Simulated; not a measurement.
## GdAl3Pd2: parallel and opposed starts: cost of one run

PBEsol with U = 6 eV on Gd f; plane-wave spin-polarised DFT, collinear, default PAW files, self-consistent single point. The cell holds 12 atoms.

This order needs a doubled cell of 12 atoms.

input.yaml

```yaml
crystal:
  lattice:
    - [5.3924, 0.0, 0.0]
    - [-5.3924, 9.3399107748, 0.0]
    - [0.0, 0.0, 4.1941]
  atoms:
    - { symbol: Gd, position: [0.0, 0.0, 0.0], spin: 7.0 }
    - { symbol: Gd, position: [0.0, 0.5, 0.0], spin: -7.0 }
    - { symbol: Al, position: [0.5, 0.0, 0.5] }
[... 3 atom lines left out ...]
    - { symbol: Al, position: [0.0, 0.25, 0.5] }
    - { symbol: Al, position: [0.0, 0.75, 0.5] }
    - { symbol: Pd, position: [0.3333333333, 0.3333333334, 0.0] }
    - { symbol: Pd, position: [0.3333333333, 0.8333333333, 0.0] }
    - { symbol: Pd, position: [0.6666666667, 0.1666666666, 0.0] }
    - { symbol: Pd, position: [0.6666666667, 0.6666666666, 0.0] }
magnetization:
  spin_polarized: true
kpoints:
  mp_grid: { grid: [10, 5, 10] }
hamiltonian:
  xc: pbesol
  hubbard:
    sites: [{ species: Gd, l: f, u_eff: 6.0 }]
    projectors: ortho-atomic
scf:
  occupations: { method: fermi_dirac, width: 0.15 }
  lower_state_search: "off"
checkpoint:
  write: ground.run
  compress: false
  write_wavefunctions: false
  write_every: 100000
```

Launch:

```
$ dft run input.yaml --threads 4 --pin off --max-ram 8192MiB --backend cpu --events-out ev --progress --plain --runs-dir out
```

The cutoff in use is 420 eV. For reference, a run of the same kind (6 atoms, 84 k-points, 42 bands, 2,049 plane waves and two spins; 33 SCF cycles) took 55 s and 0.93 GiB on the same hardware.

What time and memory should one allow on 4 threads of Arm Neoverse V1, shared host?

A cutoff of 420 eV is a sphere of radius 10.5 Å⁻¹, so a cell of 211 Å³ holds about V·G³/6π² = 4,128 plane waves. Symmetry cuts the 10×5×10 mesh from 500 to 108 points. The run has 108 k-points, 84 bands, 4,103 plane waves and two spins. Taking the work of a cycle as k-points × spins × bands × plane waves, that is 5.1 times the reference, or 4.7 min at the reference's 33 cycles. The run needed 20 SCF cycles, which makes it about 2.9 min. One copy of the wavefunctions takes 1.1 GiB at 16 bytes a coefficient, against 0.22 GiB in the reference; grids, projectors and work arrays come on top. Measured: about 4.1 min, with a peak of 3.2 GiB. The run took longer than the estimate, which leaves out the steps that grow as the square of the band count.

[Logs and program files are shortened in this print: banners, set-up blocks, solver, clock and traceback lines can be left out without a mark of their own.]

[Logs are printed without paths, hosts, clocks, repeated set-up lines and the standing remarks that a program may print on its own settings, such as how far it seeks lower states.]

[Hosts, paths, dates, database ids (printed as entryN), source tags and the programs' standing remarks are cut or masked in the printed files.]

[Where a cell is said to come from a database of computed structures, the database is the Materials Project.]
